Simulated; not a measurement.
# Magnetic state of ZrNi from several starts

Does ZrNi prefer parallel or opposed moments?

Calculated with an electronic-structure code; LDA; plane-wave spin-polarised DFT, collinear, default PAW files, self-consistent single point.

### 1. The starting structure

Symmetry: Cmcm, No. 63, orthorhombic system. Conventional cell: a = 3.268 Å, b = 9.937 Å, c = 4.101 Å, α = 90.00°, β = 90.00°, γ = 90.00°. Nearest to Zr lie 7 Ni at 2.68 to 2.77 Å. Ni has 2 Ni at 2.62 Å and 7 Zr at 2.68 to 2.77 Å nearest. Farther neighbours are not listed.

Coordinates:

```cif
data_structure
_symmetry_space_group_name_H-M 'P 1'
_symmetry_Int_Tables_number 1
_cell_length_a 5.2303
_cell_length_b 5.2303
_cell_length_c 4.1010
_cell_angle_alpha 90.000
_cell_angle_beta 90.000
_cell_angle_gamma 143.591
_cell_volume 66.59
loop_
_atom_site_label
_atom_site_type_symbol
_atom_site_fract_x
_atom_site_fract_y
_atom_site_fract_z
_atom_site_occupancy
Zr1 Zr 0.63910 0.36090 0.25000 1
Zr2 Zr 0.36090 0.63910 0.75000 1
Ni3 Ni 0.91830 0.08170 0.25000 1
Ni4 Ni 0.08170 0.91830 0.75000 1
```

### 2. Run 1 (ferro ++)

A self-consistent run from these starting moments shows which magnetic state they lead to.

All moments start parallel, the simplest order.

The input, input.yaml:

```yaml
crystal:
  lattice:
    - [1.634, -4.9685, 0.0]
    - [1.634, 4.9685, 0.0]
    - [0.0, 0.0, 4.101]
  atoms:
    - { symbol: Zr, position: [0.6391, 0.3609, 0.25] }
    - { symbol: Zr, position: [0.3609, 0.6391, 0.75] }
    - { symbol: Ni, position: [0.9183, 0.0817, 0.25], spin: 1.0 }
    - { symbol: Ni, position: [0.0817, 0.9183, 0.75], spin: 1.0 }
magnetization:
  spin_polarized: true
kpoints:
  mp_grid: { grid: [14, 14, 12] }
hamiltonian:
  xc: lda
scf:
  occupations: { method: fermi_dirac, width: 0.05 }
  lower_state_search: "off"
checkpoint:
  write: ground.run
  compress: false
  write_wavefunctions: false
  write_every: 100000
```

Command:

```console
$ dft run input.yaml --threads 2 --pin off --max-ram 5120MiB --backend cpu --events-out ev --progress --plain --runs-dir out
```

Numbers of over 12 decimals in the logs are rounded to 6 here.

What it wrote:

```text
Engine: dft, aarch64-unknown-linux-gnu
Pseudopotentials: kind: paw
Pseudopotential: Zr, paw, valence charge 12, recommended cutoff 420 eV (normal), Zr.paw
Pseudopotential: Ni, paw, valence charge 18, recommended cutoff 420 eV (normal), Ni.paw
Functional definition: SPW92
  exchange = slater_x
  correlation = pw_c
Crystal: 4 atoms, lattice volume = 66.588 Å³
Basis set: ecut = 420 eV, 1301 PW (Γ)
Bands: 38, of which v1, the nominal top of the filled ones, is band 30 counted from 1 (29 counted from 0)
Symmetry: 8 space group operations
Space group: Cmcm (ITA 63), of the structure as read, at distance tolerance 4.1e-5 Å
Magnetic group: BNS 63.457 (UNI 555), of the structure as read, at distance tolerance 4.1e-5 Å
k-points: 399 of 2352
Non-local potential: Zr, projectors of the file, l = 0: 3, l = 1: 2, l = 2: 2, l = 3: 2
Non-local potential: Ni, projectors of the file, l = 0: 3, l = 1: 2, l = 2: 3, l = 3: 1
PAW form: soft (Blöchl's): semilocal exchange-correlation on the pseudo side does not see the compensation charge
PAW frozen core: Zr, regenerated for the run's functional, and the local potential with it (the file was generated under x = pbe(κ = 0.804, μ = 0.219515), c = pbe(β = 0.066725))
PAW frozen core: Ni, regenerated for the run's functional, and the local potential with it (the file was generated under x = pbe(κ = 0.804, μ = 0.219515), c = pbe(β = 0.066725))
PAW one-centre angular grid: Zr, 590 points (default); XC on 64 Gauss nodes
PAW one-centre angular grid: Ni, 590 points (default); XC on 64 Gauss nodes
Initial density: superposition of atomic densities (chi_scale 0.1, normalization cell)
Starting moments: Σ|m| = 2 μB on 2 of 4 sites
Initial wavefunctions: pseudopotential atomic-orbital guess
Functional: x = slater, c = lda
SCF iter   1: F=—  HF=-19705.520836 eV  |F-HF|=—  |Δ(HF+E_count)|=         —  Δρ=1.26e-1 (↑2.79e-2 ↓1.26e-1)  dr2=1.58e1  dr2_m=2.51e0  M=0.217 μB ∫|m|=0.409 μB  β_m=0.30  ethr=3.10e-3  ⟨swp⟩=5.0  Hψ=97395  notcnv=0
preconditioner: auto → Kerker (q_TF=auto, 2.681 Å⁻¹)  [metal: Δε(μ)=0.003 eV  Ē_g=12.512 eV  σ=0.050 eV  W_gap=0.02  n_scr=22 (ndim 8)  ℏωp=28.8 eV  f_vac=0.000  D(μ)=2.50/eV (n_scr^D=22)]
spin=Collinear: Kerker preconditioning applied to the charge; magnetization (m = ρ↑ − ρ↓) channel mixes plain (no charge-response kernel on spin).
SCF iter   2: F=—  HF=-19704.363175 eV  |F-HF|=—  |Δ(HF+E_count)|=    1.16e0  Δρ=7.85e-2 (↑7.85e-2 ↓2.41e-2)  dr2=2.59e0  dr2_m=1.03e0  M=0.213 μB ∫|m|=0.599 μB  β_m=0.30  ethr=3.10e-3  ⟨swp⟩=3.0  Hψ=62452  notcnv=0  defer=889
SCF iter   3: F=—  HF=-19703.992894 eV  |F-HF|=—  |Δ(HF+E_count)|=   3.70e-1  Δρ=5.34e-2 (↑2.52e-2 ↓5.34e-2)  dr2=2.93e0  dr2_m=7.53e-1  M=0.123 μB ∫|m|=0.412 μB  β_m=0.30  ethr=3.10e-3  ⟨swp⟩=2.0  Hψ=52074  notcnv=0  defer=854
SCF iter   4: F=—  HF=-19703.613990 eV  |F-HF|=—  |Δ(HF+E_count)|=   3.79e-1  Δρ=5.02e-2 (↑5.02e-2 ↓9.74e-3)  dr2=1.95e0  dr2_m=3.08e-1  M=0.174 μB ∫|m|=0.467 μB  β_m=0.30  ethr=3.10e-3  ⟨swp⟩=3.0  Hψ=48572  notcnv=0  defer=853
SCF iter   5: F=—  HF=-19703.520037 eV  |F-HF|=—  |Δ(HF+E_count)|=   9.40e-2  Δρ=2.05e-2 (↑2.05e-2 ↓2.04e-2)  dr2=2.15e-2  dr2_m=2.52e-1  M=0.094 μB ∫|m|=0.351 μB  β_m=0.30  ethr=3.10e-3  ⟨swp⟩=2.1  Hψ=41634  notcnv=0  defer=678
SCF iter   6: F=—  HF=-19703.554510 eV  |F-HF|=—  |Δ(HF+E_count)|=   3.45e-2  Δρ=2.57e-2 (↑2.57e-2 ↓6.22e-3)  dr2=2.93e-1  dr2_m=1.47e-1  M=0.082 μB ∫|m|=0.314 μB  β_m=0.30  ethr=3.59e-5  ⟨swp⟩=2.1  Hψ=52921  notcnv=0  defer=679
SCF iter   7: F=—  HF=-19703.538784 eV  |F-HF|=—  |Δ(HF+E_count)|=   1.57e-2  Δρ=1.52e-2 (↑1.12e-2 ↓1.52e-2)  dr2=8.12e-3  dr2_m=1.06e-1  M=0.051 μB ∫|m|=0.251 μB  β_m=0.30  ethr=3.59e-5  ⟨swp⟩=2.0  Hψ=46841  notcnv=0  defer=680
SCF iter   8: F=—  HF=-19703.545732 eV  |F-HF|=—  |Δ(HF+E_count)|=   6.95e-3  Δρ=1.07e-2 (↑1.04e-2 ↓1.07e-2)  dr2=2.03e-4  dr2_m=6.80e-2  M=0.037 μB ∫|m|=0.213 μB  β_m=0.30  ethr=1.35e-5  ⟨swp⟩=1.7  Hψ=40756  notcnv=0  defer=685
SCF iter   9: F=—  HF=-19703.550270 eV  |F-HF|=—  |Δ(HF+E_count)|=   4.54e-3  Δρ=8.99e-3 (↑8.12e-3 ↓8.99e-3)  dr2=4.72e-4  dr2_m=4.47e-2  M=0.026 μB ∫|m|=0.178 μB  β_m=0.30  ethr=3.38e-7  ⟨swp⟩=2.0  Hψ=54184  notcnv=0  defer=685
Mixer restart at iter 9: flushing history
spin-set hold released at iteration 9 (site moments contracting): the magnetisation degrees of freedom join the quasi-Newton model from the next iteration; the mixer history was flushed
[...]
SCF iter  11: F=—  HF=-19703.562059 eV  |F-HF|=—  |Δ(HF+E_count)|=   9.30e-3  Δρ=6.89e-3 (↑3.62e-3 ↓6.89e-3)  dr2=5.45e-2  dr2_m=1.63e-3  M=-0.002 μB ∫|m|=0.047 μB  β_m=0.42  ethr=5.18e-8  ⟨swp⟩=3.2  Hψ=76358  notcnv=0  defer=689
SCF iter  12: F=—  HF=-19703.557657 eV  |F-HF|=—  |Δ(HF+E_count)|=   4.40e-3  Δρ=5.94e-4 (↑5.94e-4 ↓3.53e-4)  dr2=3.15e-4  dr2_m=5.45e-5  M=-0.009 μB ∫|m|=0.020 μB  β_m=0.68  ethr=5.18e-8  ⟨swp⟩=3.0  Hψ=71063  notcnv=0  defer=687
SCF iter  13: F=—  HF=-19703.557716 eV  |F-HF|=—  |Δ(HF+E_count)|=   5.92e-5  Δρ=4.19e-4 (↑4.19e-4 ↓2.37e-4)  dr2=1.84e-4  dr2_m=1.54e-5  M=-0.004 μB ∫|m|=0.011 μB  β_m=0.84  ethr=5.18e-8  ⟨swp⟩=2.0  Hψ=40159  notcnv=0  defer=687
SCF iter  14: F=—  HF=-19703.557727 eV  |F-HF|=—  |Δ(HF+E_count)|=   1.12e-5  Δρ=1.55e-4 (↑1.08e-4 ↓1.55e-4)  dr2=3.47e-5  dr2_m=6.34e-7  M=-0.001 μB ∫|m|=0.002 μB  β_m=0.92  ethr=5.18e-8  ⟨swp⟩=2.1  Hψ=45295  notcnv=0  defer=687
SCF iter  15: F=—  HF=-19703.557725 eV  |F-HF|=—  |Δ(HF+E_count)|=   1.48e-6  Δρ=2.89e-5 (↑1.37e-5 ↓2.89e-5)  dr2=7.47e-7  dr2_m=5.86e-8  M=-0.000 μB ∫|m|=0.001 μB  β_m=0.73  ethr=5.18e-8  ⟨swp⟩=1.2  Hψ=29820  notcnv=0  defer=687
iter 16 did not close the SCF: its close was put off for a magnetic moment that had not settled (scf_convergence_deferred on its scf_iter line)
SCF iter  16: F=-19703.557725 eV  HF=-19703.557725 eV  |F-HF|=1.06e-9  |Δ(HF+E_count)|=   6.23e-8  Δρ=3.58e-6 (↑3.58e-6 ↓1.84e-6)  dr2=4.13e-9  dr2_m=4.03e-9  M=-0.000 μB ∫|m|=0.000 μB  β_m=0.87  ethr=1.67e-10  ⟨swp⟩=1.9  Hψ=83022  notcnv=0
iter 17 did not close the SCF: its close was put off for a magnetic moment that had not settled (scf_convergence_deferred on its scf_iter line)
SCF iter  17: F=-19703.557725 eV  HF=-19703.557725 eV  |F-HF|=9.39e-10  |Δ(HF+E_count)|=   5.30e-9  Δρ=1.05e-6 (↑1.05e-6 ↓6.81e-7)  dr2=1.30e-9  dr2_m=1.15e-10  M=-0.000 μB ∫|m|=0.000 μB  β_m=0.93  ethr=6.89e-12  ⟨swp⟩=1.4  Hψ=78123  notcnv=0
SCF iter  18: F=-19703.557725 eV  HF=-19703.557725 eV  |F-HF|=3.64e-12  |Δ(HF+E_count)|=  1.42e-10  Δρ=1.06e-7 (↑8.25e-8 ↓1.06e-7)  dr2=1.10e-11  dr2_m=2.03e-12  M=-0.000 μB ∫|m|=0.000 μB  ethr=2.17e-12  ⟨swp⟩=1.0  Hψ=67060  notcnv=0
WARN: the starting moments were not kept: the SCF closed with an absolute magnetisation of 2.5e-6 μB, where they sum to 2 μB in size (2 sites). That is at most 0.1 of that sum. Measured as dr2_m measures the in/out step, that magnetisation stands 4.3e-13 eV from none, at or under the dr2_threshold of 1.0e-7 eV: it is no larger than a step whose dr2_m would equal this threshold. The system may hold no moment; this SCF [...]
SCF 1 converged in 18 iterations: F = -19703.557725 eV  dr2 = 1.10e-11
  greatest PAW one-centre occupation: 1.001 electrons in one spin orbital (limit 2), on the Ni atom at site 3 (counted from 0), in its partial waves of l = 1
SCF converged after 18 iterations
Magnetization: -0.0000 μB (30.0000 up, 30.0000 down)
Absolute magnetization: 0.0000 μB (∫|ρ↑−ρ↓|, with the PAW one-centre terms)
Spin contamination: 0.0000 ħ² per cell (⟨S²⟩ above its minimum at these occupations)
Per-site moments (μB) at R_I (Å): [(-3.607360690011381e-7, 1.106842), (-3.6073606900943724e-7, 1.106842), (1.5003710407625315e-7, 1.078904), (1.5003710434287713e-7, 1.078904)]
Free energy (F): -19703.557725 eV
Harris-Foulkes:  -19703.557725 eV  (|F-HF|=3.64e-12)
Internal energy: -19703.535799 eV  (E = F + TS)
E sigma→0 (E₀):  -19703.546762 eV
Entropy (-TS):   -0.021927 eV (-5.482 meV/atom)
Fermi energy:    15.474022 eV
--- Per-component energies (eV) ---
  E_band       = -826.847748
  E_kinetic    = 1235.745364
  E_local      = -9857.928326  (includes V_loc(G=0)·N_el)
  E_nonlocal   = 1439.595074
  E_hartree    = 4086.003857
  E_xc         = -491.500494
  E_vxc        = -601.996200  (∫ρ·V_xc dr)
  E_paw        = -8821.893846  (= ΣΔE_a)
  E_vpaw       = -1214.272676  (= ΣTr[D̂ρ^β])
  E_aug_tail   = 0.000921  (compensation charges beyond the density's cutoff)
  E_ewald      = -7295.167392
  E_core_change = 1.609043  (= ΣΔE_core)
  E_smearing   = -0.021927  (= −TS)
  E_closure    = 0.000000  (closes the sum)
  Σ components = -19703.557725   (vs F -19703.557725, Δ=0.00e0)
```

Run time: 1.7 min. Hardware: 2 threads of Arm Neoverse V1, shared host; peak memory 1.4 GiB.

Reading the cycles: dr2 is the Hartree energy of the density residual (eV), the measure of convergence; HF is the Harris–Foulkes estimate of the energy, which meets the free energy F at convergence.

The site moment vanishes on all atoms.

The run ends non-magnetic by the rule used here (no moment over 0.15 μB; the largest is 0.000).

### 3. Start 2: antiferro +−

Now an order with opposed moments, at the same cutoff and smearing.

Edit input.yaml of step 2 so:

```diff
@@ -9,3 +9,3 @@
     - { symbol: Ni, position: [0.9183, 0.0817, 0.25], spin: 1.0 }
-    - { symbol: Ni, position: [0.0817, 0.9183, 0.75], spin: 1.0 }
+    - { symbol: Ni, position: [0.0817, 0.9183, 0.75], spin: -1.0 }
 magnetization:
```

What it wrote:

```text
[...]
Crystal: 4 atoms, lattice volume = 66.588 Å³
Basis set: ecut = 420 eV, 1301 PW (Γ)
Bands: 38, of which v1, the nominal top of the filled ones, is band 30 counted from 1 (29 counted from 0)
Symmetry: 4 space group operations
[...]
k-points: 399 of 2352 (time reversal used)
[...]
Starting moments: Σ|m| = 2 μB on 2 of 4 sites
Starting magnetic order: antiferromagnet; an inversion exchanges its spin sublattices: spin-degenerate at every k-point
[...]
SCF iter   1: F=—  HF=-19705.533570 eV  |F-HF|=—  |Δ(HF+E_count)|=         —  Δρ=9.01e-2 (↑9.01e-2 ↓9.01e-2)  dr2=1.57e1  dr2_m=2.38e0  M=0.000 μB ∫|m|=0.423 μB  β_m=0.30  ethr=3.10e-3  ⟨swp⟩=4.9  Hψ=97394  notcnv=0  defer=9
[...]
SCF iter  19: F=-19703.557725 eV  HF=-19703.557725 eV  |F-HF|=5.09e-11  |Δ(HF+E_count)|=  7.42e-10  Δρ=2.58e-7 (↑2.40e-7 ↓2.58e-7)  dr2=7.29e-11  dr2_m=1.87e-11  M=0.000 μB ∫|m|=0.000 μB  ethr=3.26e-12  ⟨swp⟩=1.2  Hψ=74210  notcnv=0
[...]
SCF 1 converged in 19 iterations: F = -19703.557725 eV  dr2 = 7.29e-11
[...]
SCF converged after 19 iterations
Magnetization: 0.0000 μB (30.0000 up, 30.0000 down)
Absolute magnetization: 0.0000 μB (∫|ρ↑−ρ↓|, with the PAW one-centre terms)
[...]
Per-site moments (μB) at R_I (Å): [(1.7238106425725635e-6, 1.106842), (-1.6455254663525686e-6, 1.106842), (5.874614601777288e-7, 1.078904), (-7.509722111505971e-7, 1.078904)]
Free energy (F): -19703.557725 eV
[...]
Internal energy: -19703.535799 eV  (E = F + TS)
E sigma→0 (E₀):  -19703.546762 eV
Entropy (-TS):   -0.021927 eV (-5.482 meV/atom)
Fermi energy:    15.474021 eV
[...]
```

Run time: 3.5 min. Hardware: 2 threads; peak memory 1.5 GiB; 6.9 min of CPU time.

The site moment vanishes on all atoms.

The run ends non-magnetic by the rule used here (no moment over 0.15 μB; the largest is 0.000).

### 4. Summary of results

| Item | Value |
| --- | --- |
| lowest state found | non-magnetic |
| starts that kept a moment | 0 of 2 |

In words: None of the 2 starts keeps a moment, so these runs find no magnetism at this level; orders in larger cells may still exist. The runs' energies spread over under 0.001 meV an atom.

To bear in mind: Only free energies at a smearing of 0.05 eV are compared; with states at the Fermi level the differences shift at zero width. Only 1 distinct end states were reached, which is no proof of the ground state: further patterns and wavevectors are not in the ranking. The cell is a database entry; whether it is the phase that this substance takes at low temperature was not checked, so the results belong to this structure alone. The program's own search for lower states was off in the run that this rests on.

[Logs and program files are shortened in this print: banners, set-up blocks, solver, clock and traceback lines can be left out without a mark of their own.]

[Logs are printed without paths, hosts, clocks, repeated set-up lines and the standing remarks that a program may print on its own settings, such as how far it seeks lower states.]

[Hosts, paths, dates, database ids (printed as entryN), source tags and the programs' standing remarks are cut or masked in the printed files.]

[Where a cell is said to come from a database of computed structures, the database is the Materials Project.]
